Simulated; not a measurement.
**Cost against accuracy in the optics of RbS3Br (model structure)**

How far do the settings move the optical read-outs of RbS3Br (model structure)? The cell was made here by substitution or stacking, whether or not such a phase is known. It was built so: All Cl replaced by Br and O replaced by S in the R3m structure of RbClO3. The cell given below was relaxed beforehand with the program.

Calculated with an electronic-structure code; DFT, PBE, plane-wave PAW, default files, scalar-relativistic, independent-particle optical response without local fields.

## (1) Starting point

The structure is trigonal, space group R3m (No. 160). The conventional cell has a = 7.574 Å, b = 7.574 Å, c = 10.613 Å, α = 90.00°, β = 90.00°, γ = 120.00°. Rb has 1 Br at 3.35 Å and 9 S at 3.45 to 3.92 Å nearest. Br has 3 S at 3.18 Å and 1 Rb at 3.35 Å nearest. Nearest to S lie 2 S at 2.13 Å and 3 Rb at 3.45 to 3.92 Å. All Cl replaced by Br and O replaced by S in the R3m structure of RbClO3. Farther neighbours and most contacts between anions are not listed.

## (2) Spectrum

The spectrum is a sum over vertical transitions between filled and empty bands at the fixed density, so many empty bands are needed.

Contents of input.yaml:

```yaml
crystal:
  lattice:
    - [3.7872179866, 2.186551324, 3.5377950238]
    - [-3.7872179866, 2.186551324, 3.5377950238]
    - [0.0, -4.3731026481, 3.5377950238]
  atoms:
    - { symbol: Rb, position: [0.0515165378, 0.0515165378, 0.0515165378] }
    - { symbol: Br, position: [0.3671061139, 0.3671061139, 0.3671061139] }
    - { symbol: S, position: [-0.0651683088, 0.6538228286, 0.6538228286] }
    - { symbol: S, position: [0.6538228286, 0.6538228286, -0.0651683088] }
    - { symbol: S, position: [0.6538228286, -0.0651683088, 0.6538228286] }
kpoints:
  mp_grid: { grid: [4, 4, 4] }
scf:
  occupations: { method: fixed }
hamiltonian:
  xc: pbe
  pseudopotentials: { kind: paw }
output:
  optics:
    e_range: [0, 30]
    de: 0.05
    sigma: 0.1
    nscf_kmesh: { grid: [5, 5, 5] }
    bands: auto
```

Command:

```sh
> dft run input.yaml --threads 2 --pin off --max-ram 5120MiB --backend cpu --events-out ev --progress --plain --runs-dir out
```

Numbers of over 12 decimals in the logs are rounded to 6 here.

The log of the run:

```text
[...]
Crystal: 5 atoms, lattice volume = 175.778 Å³
Basis set: ecut = 420 eV, 3431 PW (Γ)
Bands: 22, of which v1, the nominal top of the filled ones, is band 17 counted from 1 (16 counted from 0)
[...]
Space group: R3m (ITA 160), of the structure as read, at distance tolerance 5.6e-5 Å
k-points: 13 of 64 (time reversal used)
[...]
preconditioner: auto → Resta (q_TF=auto, 2.075 Å⁻¹)  ε∞=3.6  [insulator: Δε(μ)=1.542 eV  Ē_g=9.458 eV  n_scr=26 (ndim 8)  ℏωp=15.3 eV  f_vac=0.063  ε∞_Penn≈3.6]
[...]
SCF 1 converged in 10 iterations: F = -8758.248836 eV  dr2 = 9.79e-13
[...]
SCF converged after 10 iterations
Free energy (F): -8758.248836 eV
[...]
Fermi energy:    1.871558 eV
[...]
(head of the table of spectra)
# eps_inf(xx yy zz) = 5.522970 5.522970 2.972571
# eps_inf_bands = all
# eps_inf_summed_bands(xx yy zz) = 5.516096 5.516096 2.963831
# eps_inf_completed(xx yy zz) = 5.522970 5.522970 2.972571
# k_sum = mesh_cells
# eps2_relative_error = 0.0013
# eps_inf_relative_error = 0.0037
# f_sum_n_eff(xx yy zz) = 29.914126 29.914126 29.403535 of n_electrons = 34.000000
# f_sum_n_eff_momentum_only(xx yy zz) = 36.173212 36.173212 35.582075
# n_bands = 89
# n_bands_set_by = photon_energy
# valid_up_to_ev = 27.889174
# evaluated_top_ev = 55.900000
# all_electron_strengths = true
# band_completion = completed
# lanczos_steps = 8
# wanted_up_to_ev = 22.650000
# change_inside_cells = 0.0002 (estimated)
```

It took 86 s on 2 threads of Arm Neoverse V1, shared host; peak memory 0.99 GiB; 2.8 min of CPU time.

This step gave:

- electronic dielectric constant ε∞, mean over x, y and z (by symmetry where fewer were run): 4.673
- absorption onset, first axis (α over 10⁴ cm⁻¹, or the direct gap if that lies higher): 1.693 eV
- main peak of Im epsilon, first axis: 5.602 eV
- centre of weight of the strongest loss peak in the window: 20.19 eV
- photocurrent from vertical transitions in a film 500 nm thick on a perfect mirror (two passes), AM1.5G, no front reflection, all carriers collected: 21.52 mA/cm²
- least direct gap on the mesh: 1.679 eV
- bands summed: 89
- spectra valid up to: 27.89 eV
- program's estimate of the k-sum error in Im epsilon: 0.13 %
- electrons in the f-sum: 29.91

The Im ε has structure finer than the step of the table below, so its rows give means over 1 eV, whole bins alone (the curve runs from 0 to 25.3 eV). Peaks (eV: height): E ∥ x or y 3.4: 11.5, 5.6: 14.7, 6.6: 6.57, 7.8: 8.79, 8.3: 5.82, 9.3: 3.56; E ∥ z 3.5: 0.927, 7.0: 6.76, 7.6: 4.40, 9.2: 3.19, 10.6: 3.56, 18.4: 1.51.

The Im ε by photon energy; means over each step:

| photon energy (eV) | E ∥ x or y | E ∥ z |
| --- | --- | --- |
| 1 | 1.1e-4 | 1.8e-5 |
| 2 | 1.21 | 0.0786 |
| 3 | 5.42 | 0.416 |
| 4 | 5.01 | 0.401 |
| 5 | 1.04 | 0.116 |
| 6 | 4.94 | 1.31 |
| 7 | 4.13 | 4.08 |
| 8 | 4.90 | 2.61 |
| 9 | 2.42 | 2.45 |
| 10 | 2.00 | 2.45 |
| 11 | 1.63 | 2.94 |
| 12 | 1.12 | 2.21 |
| 13 | 1.18 | 1.90 |
| 14 | 0.769 | 1.72 |
| 15 | 0.605 | 1.15 |
| 16 | 0.886 | 0.978 |
| 17 | 1.28 | 1.18 |
| 18 | 1.12 | 1.15 |
| 19 | 0.675 | 0.810 |
| 20 | 0.398 | 0.591 |
| 21 | 0.277 | 0.403 |
| 22 | 0.276 | 0.281 |
| 23 | 0.254 | 0.194 |
| 24 | 0.194 | 0.176 |

## (3) Volume, -4 %

How does the response follow a deformation of the cell?

Changes to input.yaml since step 2:

```diff
@@ -2,5 +2,5 @@
   lattice:
-    - [3.7872179866, 2.186551324, 3.5377950238]
-    - [-3.7872179866, 2.186551324, 3.5377950238]
-    - [0.0, -4.3731026481, 3.5377950238]
+    - [3.7360330907, 2.1569997106, 3.4899811217]
+    - [-3.7360330907, 2.1569997106, 3.4899811217]
+    - [0.0, -4.3139994212, 3.4899811217]
   atoms:
```

The log of the run:

```text
[...]
Crystal: 5 atoms, lattice volume = 168.747 Å³
Basis set: ecut = 420 eV, 3317 PW (Γ)
Bands: 22, of which v1, the nominal top of the filled ones, is band 17 counted from 1 (16 counted from 0)
[...]
k-points: 13 of 64 (time reversal used)
[...]
SCF 1 converged in 10 iterations: F = -8758.224815 eV  dr2 = 7.58e-13
[...]
SCF converged after 10 iterations
Free energy (F): -8758.224815 eV
[...]
Fermi energy:    2.212853 eV
[...]
(head of the table of spectra)
# eps_inf(xx yy zz) = 5.552705 5.552705 3.045351
# eps_inf_bands = all
# eps_inf_summed_bands(xx yy zz) = 5.545752 5.545752 3.036456
# eps_inf_completed(xx yy zz) = 5.552705 5.552705 3.045351
# k_sum = mesh_cells
# eps2_relative_error = 0.0015
# eps_inf_relative_error = 0.0037
# f_sum_n_eff(xx yy zz) = 29.946794 29.946794 29.421203 of n_electrons = 34.000000
# f_sum_n_eff_momentum_only(xx yy zz) = 36.227033 36.227033 35.623923
# n_bands = 88
# n_bands_set_by = photon_energy
# valid_up_to_ev = 28.183859
# evaluated_top_ev = 56.450000
# all_electron_strengths = true
# band_completion = completed
# lanczos_steps = 8
# wanted_up_to_ev = 22.900000
# change_inside_cells = 0.0002 (estimated)
```

Wall time 71 s (2 threads); peak memory 0.92 GiB; 2.3 min of CPU time.

This step gave:

| Property | Result |
| --- | --- |
| electronic dielectric constant ε∞, mean over x, y and z (by symmetry where fewer were run) | 4.717 |
| absorption onset, first axis (α over 10⁴ cm⁻¹, or the direct gap if that lies higher) | 1.770 eV |
| main peak of Im epsilon, first axis | 5.792 eV |
| centre of weight of the strongest loss peak in the window | 20.47 eV |
| photocurrent from vertical transitions in a film 500 nm thick on a perfect mirror (two passes), AM1.5G, no front reflection, all carriers collected | 19.30 mA/cm² |
| least direct gap on the mesh | 1.754 eV |
| bands summed | 88 |
| spectra valid up to | 28.18 eV |
| program's estimate of the k-sum error in Im epsilon | 0.15 % |
| electrons in the f-sum | 29.95 |

The atoms keep their fractional positions in the strained cell; they aren't relaxed.

The Im ε, E ∥ x or y has structure finer than the step of the table below, so its rows give means over 1 eV, whole bins alone (the curve runs from 0 to 25.3 eV). Peaks (eV: height): base run 3.4: 11.5, 5.6: 14.7, 6.6: 6.57, 7.8: 8.79, 8.3: 5.82, 9.3: 3.56; volume, -4 % 3.0: 4.35, 3.5: 11.7, 5.8: 14.1, 6.8: 6.12, 8.0: 8.11, 8.6: 5.55, 9.4: 3.54.

The runs together, line E ∥ x or y. Table of Im ε, E ∥ x or y by photon energy; means over each step:

| photon energy (eV) | base run | volume, -4 % |
| --- | --- | --- |
| 1 | 1.1e-4 | 0 |
| 2 | 1.21 | 0.794 |
| 3 | 5.42 | 4.37 |
| 4 | 5.01 | 6.91 |
| 5 | 1.04 | 0.221 |
| 6 | 4.94 | 5.77 |
| 7 | 4.13 | 4.51 |
| 8 | 4.90 | 4.30 |
| 9 | 2.42 | 2.98 |
| 10 | 2.00 | 2.19 |
| 11 | 1.63 | 1.74 |
| 12 | 1.12 | 1.12 |
| 13 | 1.18 | 1.21 |
| 14 | 0.769 | 0.814 |
| 15 | 0.605 | 0.605 |
| 16 | 0.886 | 0.923 |
| 17 | 1.28 | 1.29 |
| 18 | 1.12 | 1.14 |
| 19 | 0.675 | 0.742 |
| 20 | 0.398 | 0.445 |
| 21 | 0.277 | 0.274 |
| 22 | 0.276 | 0.290 |
| 23 | 0.254 | 0.241 |
| 24 | 0.194 | 0.202 |

ε∞ goes from 4.67 to 4.72, the least direct gap goes from 1.68 to 1.75 eV, the onset goes from 1.69 to 1.77 eV and the main peak goes from 5.60 to 5.79 eV, at about the same cost.

## (4) Norm-conserving files

Norm-conserving potentials need a higher cutoff and treat the core region otherwise than PAW, so they check the potentials.

This step: DFT, PBE, plane waves, norm-conserving files, scalar-relativistic, independent-particle optical response without local fields.

input.yaml, the sections that differ from step 3:

```yaml
crystal:
  lattice:
    - [3.7872179866, 2.186551324, 3.5377950238]
    - [-3.7872179866, 2.186551324, 3.5377950238]
    - [0.0, -4.3731026481, 3.5377950238]
  atoms:
    - { symbol: Rb, position: [0.0515165378, 0.0515165378, 0.0515165378] }
    - { symbol: Br, position: [0.3671061139, 0.3671061139, 0.3671061139] }
    - { symbol: S, position: [-0.0651683088, 0.6538228286, 0.6538228286] }
    - { symbol: S, position: [0.6538228286, 0.6538228286, -0.0651683088] }
    - { symbol: S, position: [0.6538228286, -0.0651683088, 0.6538228286] }
hamiltonian:
  xc: pbe
  pseudopotentials: { kind: nc }
# kpoints, scf, output: as in step 3
```

The log of the run:

```text
[...]
Crystal: 5 atoms, lattice volume = 175.778 Å³
Basis set: ecut = 770 eV, 8543 PW (Γ)
Bands: 22, of which v1, the nominal top of the filled ones, is band 17 counted from 1 (16 counted from 0)
[...]
k-points: 13 of 64 (time reversal used)
[...]
SCF 1 converged in 9 iterations: F = -2167.310813 eV  dr2 = 1.33e-8
[...]
SCF converged after 9 iterations
Free energy (F): -2167.310813 eV
[...]
Fermi energy:    1.913440 eV
[...]
(head of the table of spectra)
# eps_inf(xx yy zz) = 5.537680 5.537680 2.986293
# eps_inf_bands = all
# eps_inf_summed_bands(xx yy zz) = 5.531749 5.531749 2.978718
# eps_inf_completed(xx yy zz) = 5.537680 5.537680 2.986293
# k_sum = mesh_cells
# eps2_relative_error = 0.0015
# eps_inf_relative_error = 0.0037
# f_sum_n_eff(xx yy zz) = 30.228004 30.228004 29.744487 of n_electrons = 34.000000
# f_sum_n_eff_momentum_only(xx yy zz) = 34.055388 34.055388 33.713643
# n_bands = 89
# n_bands_set_by = photon_energy
# valid_up_to_ev = 27.881554
# evaluated_top_ev = 55.900000
# band_completion = completed
# lanczos_steps = 10
# wanted_up_to_ev = 22.700000
# change_inside_cells = 0.0002 (estimated)
```

Run time: 2.3 min. Hardware: 2 threads; peak memory 1.3 GiB.

Read-outs, printed or worked out from the files:

| Quantity | Value |
| --- | --- |
| electronic dielectric constant ε∞, mean over x, y and z (by symmetry where fewer were run) | 4.687 |
| absorption onset, first axis (α over 10⁴ cm⁻¹, or the direct gap if that lies higher) | 1.678 eV |
| main peak of Im epsilon, first axis | 5.604 eV |
| centre of weight of the strongest loss peak in the window | 20.25 eV |
| photocurrent from vertical transitions in a film 500 nm thick on a perfect mirror (two passes), AM1.5G, no front reflection, all carriers collected | 21.87 mA/cm² |
| least direct gap on the mesh | 1.663 eV |
| bands summed | 89 |
| spectra valid up to | 27.88 eV |
| electrons in the f-sum | 30.23 |

The runs together, line E ∥ x or y. Table of Im ε, E ∥ x or y by photon energy; read off at these points:

| photon energy (eV) | base run | norm-conserving files |
| --- | --- | --- |
| 1.0 | 0 | 0 |
| 2.0 | 1.27 | 1.17 |
| 3.0 | 3.29 | 3.03 |
| 3.4 | 11.5 | 11.5 |
| 3.8 | 10.5 | 10.5 |
| 4.0 | 3.15 | 3.10 |
| 5.0 | 0.0339 | 0.0369 |
| 5.6 | 14.7 | 14.8 |
| 6.0 | 1.20 | 1.23 |
| 6.6 | 6.57 | 6.50 |
| 7.0 | 5.10 | 5.09 |
| 7.8 | 8.76 | 8.90 |
| 8.0 | 3.22 | 3.33 |
| 9.0 | 2.06 | 2.08 |
| 10.0 | 1.51 | 1.53 |
| 11.0 | 1.65 | 1.68 |
| 12.0 | 0.944 | 0.938 |
| 13.0 | 1.01 | 1.01 |
| 14.0 | 0.839 | 0.849 |
| 15.0 | 0.560 | 0.570 |
| 16.0 | 0.788 | 0.797 |
| 17.0 | 1.37 | 1.40 |
| 18.0 | 0.816 | 0.828 |
| 19.0 | 0.445 | 0.456 |
| 20.0 | 0.356 | 0.365 |
| 21.0 | 0.273 | 0.279 |
| 22.0 | 0.319 | 0.329 |
| 23.0 | 0.262 | 0.271 |
| 24.0 | 0.207 | 0.213 |
| 25.0 | 0.127 | - |

ε∞ goes from 4.67 to 4.69, the least direct gap goes from 1.68 to 1.66 eV, the onset goes from 1.69 to 1.68 eV and the main peak stays at 5.60 eV, at 1.6 times the base run's time.

## (5) A changed input

In this try the input is made faulty on purpose, to show what that does.

This step: DFT, PBE, plane-wave PAW, default files, scalar-relativistic, independent-particle optical response without local fields.

Changes to input.yaml since step 4:

```diff
@@ -15,5 +15,6 @@
   occupations: { method: fixed }
+  max_iter: 60
 hamiltonian:
   xc: pbe
-  pseudopotentials: { kind: nc }
+  pseudopotentials: { kind: paw }
 output:
@@ -25 +26,2 @@
     bands: auto
+    wmax: true
```

The log of the run:

```text
Error: YAML parse error: error: line 27 column 5: unknown field `wmax`, expected one of e_range, de, sigma, scheme, scissors, drude_damping, nscf_kmesh, kdotp_interpolation, bands, direct_gap_floor, off_mesh_gap_check, smearing_carriers
  --> <input>:27:5
   |
25 |     nscf_kmesh: { grid: [5, 5, 5] }
26 |     bands: auto
27 |     wmax: true
   |     ^ unknown field `wmax`, expected one of e_range, de, sigma, scheme, scissors, drude_damping, nscf_kmesh, kdotp_interpolation, bands, direct_gap_floor, off_mesh_gap_check, smearing_carriers
```

It took 0.01 s on 2 threads; peak memory 0.1 GiB.

The run ended with an error.

The program's message: “Error: YAML parse error: error: line 27 column 5: unknown field `wmax`, expected one of e_range, de, sigma, scheme, scissors, drude_damping, nscf_kmesh, kdotp_interpolation, bands, direct_gap_floor, o …”

The change that led to it: output.optics.wmax = true.

The cure is to go back to the base run's input.

## (6) Cutoff, 300 eV

The plane-wave cutoff bounds the basis of the wave functions.

Changes to input.yaml since step 5:

```diff
@@ -15,3 +15,2 @@
   occupations: { method: fixed }
-  max_iter: 60
 hamiltonian:
@@ -19,2 +18,4 @@
   pseudopotentials: { kind: paw }
+basis:
+  ecutwfc: 300
 output:
@@ -26,2 +27 @@
     bands: auto
-    wmax: true
```

The log of the run:

```text
Warning: basis.ecutwfc = 300 eV is below the records' recommended 420 eV, and the density's cutoff is lower with it unless basis.ecutrho_ratio is high enough to keep the records' density cutoff: compare with a run at a higher cutoff
[...]
Crystal: 5 atoms, lattice volume = 175.778 Å³
Basis set: ecut = 300 eV, 2073 PW (Γ)
Bands: 22, of which v1, the nominal top of the filled ones, is band 17 counted from 1 (16 counted from 0)
[...]
k-points: 13 of 64 (time reversal used)
[...]
SCF 1 converged in 10 iterations: F = -8758.182170 eV  dr2 = 6.94e-13
[...]
SCF converged after 10 iterations
Free energy (F): -8758.182170 eV
[...]
Fermi energy:    1.870689 eV
[...]
(head of the table of spectra)
# eps_inf(xx yy zz) = 5.519922 5.519922 2.970235
# eps_inf_bands = all
# eps_inf_summed_bands(xx yy zz) = 5.513054 5.513054 2.961498
# eps_inf_completed(xx yy zz) = 5.519922 5.519922 2.970235
# k_sum = mesh_cells
# eps2_relative_error = 0.0013
# eps_inf_relative_error = 0.0037
# f_sum_n_eff(xx yy zz) = 29.920531 29.920531 29.401316 of n_electrons = 34.000000
# f_sum_n_eff_momentum_only(xx yy zz) = 36.150151 36.150151 35.561559
# n_bands = 89
# n_bands_set_by = photon_energy
# valid_up_to_ev = 27.908482
# evaluated_top_ev = 55.950000
# all_electron_strengths = true
# band_completion = completed
# lanczos_steps = 6
# wanted_up_to_ev = 22.650000
# change_inside_cells = 0.0002 (estimated)
```

The job ended after 64 s (2 threads; peak memory 0.89 GiB; 2.1 min of CPU time).

Read-outs, printed or worked out from the files:

* electronic dielectric constant ε∞, mean over x, y and z (by symmetry where fewer were run): 4.670
* absorption onset, first axis (α over 10⁴ cm⁻¹, or the direct gap if that lies higher): 1.694 eV
* main peak of Im epsilon, first axis: 5.603 eV
* centre of weight of the strongest loss peak in the window: 20.18 eV
* photocurrent from vertical transitions in a film 500 nm thick on a perfect mirror (two passes), AM1.5G, no front reflection, all carriers collected: 21.51 mA/cm²
* least direct gap on the mesh: 1.680 eV
* spectra valid up to: 27.91 eV
* program's estimate of the k-sum error in Im epsilon: 0.13 %
* electrons in the f-sum: 29.92

(Continued in part 2 of 2.)

[Logs are printed without paths, hosts, clocks, repeated set-up lines and the standing remarks that a program may print on its own settings, such as how far it seeks lower states.]

[Hosts, paths, dates, database ids (printed as entryN), source tags and the programs' standing remarks are cut or masked in the printed files.]
